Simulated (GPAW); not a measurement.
# The Sn K excitation threshold of SnP (I4mm) under uniform strain

For each volume the threshold was computed as E(hole, excited electron kept) − E(ground) (GPAW, LDA, 8-atom cell, total energies on 5×5×5 k points, hole spin-paired). The values are raw; only their change is used. The threshold is the spectrum's zero, where absorption may be weak, not the visible edge.

| volume | ln(V/V₀) | threshold (eV) |
| --- | --- | --- |
| V × 1 | +0.00000 | 29255.926 |
| V × 1.03 | +0.02956 | ? |
| V × 1.06 | +0.05827 | 29255.849 |
| V × 1.09 | +0.08618 | 29255.814 |

Question: Fit a straight line in ln(V/V₀), give its slope, and predict the threshold at V × 1.03.

The means of the given rows are x̄ = +0.04815 and Ē = 29255.863 eV. Σ(x − x̄)(E − Ē) = -0.005039 and Σ(x − x̄)² = 0.003867, so the slope is -1.30 eV, and the line passes the given rows within 0.001 eV. At x = +0.02956 it gives 29255.863 + (-1.30) × (-0.01859) = 29255.887 eV. The run gives 29255.887 eV, a miss of +0.000 eV over a total move of -0.112 eV. The slope is the clamped-ion volume deformation potential of the Fermi level against the Sn 1s level, with the hole's relaxation included: the threshold falls by 0.013 eV for 1 % of expansion. The excited electron's band filling changes with volume too and isn't taken out.

Measured cost of this study's runs, whether or not they are used above (GPAW, LDA, SnP, cutoff 430 eV), all on 2 MPI ranks of Arm Neoverse V1, shared host:

| run | atoms | k-mesh | spectrum's k-mesh | empty bands | core hole | wall time |
| --- | --- | --- | --- | --- | --- | --- |
| SCF | 2 | 9×9×9 | – | – | – | 11 s |
| core-level spectrum | 8 | 5×5×5 | 5×5×5 | 107 | XCH | 3.7 min |
| core-level spectrum | 8 | 5×5×5 | 5×5×5 | 110 | XCH | 4.1 min |
| core-level spectrum | 8 | 5×5×5 | 5×5×5 | 113 | XCH | 4.3 min |
| core-level spectrum | 8 | 5×5×5 | 5×5×5 | 116 | XCH | 4.5 min |

[Hosts, paths, dates, database ids (printed as entryN), source tags and the programs' standing remarks are cut or masked in the printed files.]

[Lists of maxima count a maximum above −3 eV only where it reaches 4 % of the highest in the window and stands out from its surroundings by 2 % of it (1.5 % where it reaches 55 %); shoulders and weaker maxima are passed over, and of the rest the first, up to two pre-edge ones and the few strongest are named.]
